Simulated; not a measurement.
# Calculated records

```yaml
crystal:
  lattice:
    - [10.0564003, 0.0, 0.0]
    - [0.0, 6.6386406, 0.0]
    - [0.0, 0.0, 9.6842259]
  atoms:
    - { symbol: Cs, position: [0.18474431, 0.25, 0.45841663] }
    - { symbol: Cs, position: [0.81525569, 0.75, 0.54158337] }
    - { symbol: Cs, position: [0.31525569, 0.75, 0.95841663] }
    - { symbol: Cs, position: [0.68474431, 0.25, 0.04158337] }
    - { symbol: Br, position: [0.82374583, 0.25, 0.38332789] }
    - { symbol: Br, position: [0.17625417, 0.75, 0.61667211] }
    - { symbol: Br, position: [0.67625417, 0.75, 0.88332789] }
    - { symbol: Br, position: [0.32374583, 0.25, 0.11667211] }
    - { symbol: Br, position: [0.62486648, 0.25, 0.5631104] }
    - { symbol: Br, position: [0.37513352, 0.75, 0.4368896] }
    - { symbol: Br, position: [0.87513352, 0.75, 0.0631104] }
    - { symbol: Br, position: [0.12486648, 0.25, 0.9368896] }
    - { symbol: Br, position: [0.4419954, 0.25, 0.73859377] }
    - { symbol: Br, position: [0.5580046, 0.75, 0.26140623] }
    - { symbol: Br, position: [0.0580046, 0.75, 0.23859377] }
    - { symbol: Br, position: [0.9419954, 0.25, 0.76140623] }
basis:
  ecutwfc: 420
  xc_grid: 2
hamiltonian:
  xc: pbesol
  pseudopotentials: { kind: paw, paw: { folder: soft_1 }, xc_functional: pbe }
kpoints:
  mp_grid: { grid: [3, 4, 3] }
scf:
  occupations: { method: fermi_dirac, width: 0.01 }
  max_iter: 150
output:
  forces: true
  stress: true
relax:
  f_tol: 0.01
  max_steps: 60
  cell: {}
checkpoint:
  write: "../pbesol.run"
  compress: false
  write_wavefunctions: false
  write_every: 100000
# title: CsBr3 (Pnma): relaxation for a chemical potential
# method: plane-wave PAW DFT, PBEsol; relaxation of a reference phase for chemical potentials; PAW set soft_1
# program: unnamed code
# settings: cutoff 420 eV, 3×4×3 k-mesh, smearing width 0.01 eV, PAW set soft 1
# cost: 1 run, 31 s in all on 4 threads of Intel Xeon Platinum 8559C (Emerald Rapids), shared host (the runs of this entry)
# formation energy from Cs (bcc) and Br (solid Br2 (Cmce)): -0.982 eV/atom
# volume per atom, start and end: 40.41 and 38.47 Å³
# cell vectors at the end, lengths: 9.879, 6.544, 9.521 Å
```

Measured cost of this study's runs, whether or not they are used above (cell relaxation, PBEsol, cutoff 420 eV), all on 2 threads of Arm Neoverse V2, shared host:

| formula | atoms | k-mesh | wall time |
| --- | --- | --- | --- |
| Br | 4 | 7×7×3 | 21 s |
| Cs | 1 | 9×9×9 | 3.6 s |

[Logs are printed without paths, hosts, clocks, repeated set-up lines and the standing remarks that a program may print on its own settings, such as how far it seeks lower states.]

[Hosts, paths, dates, database ids (printed as entryN), source tags and the programs' standing remarks are cut or masked in the printed files.]
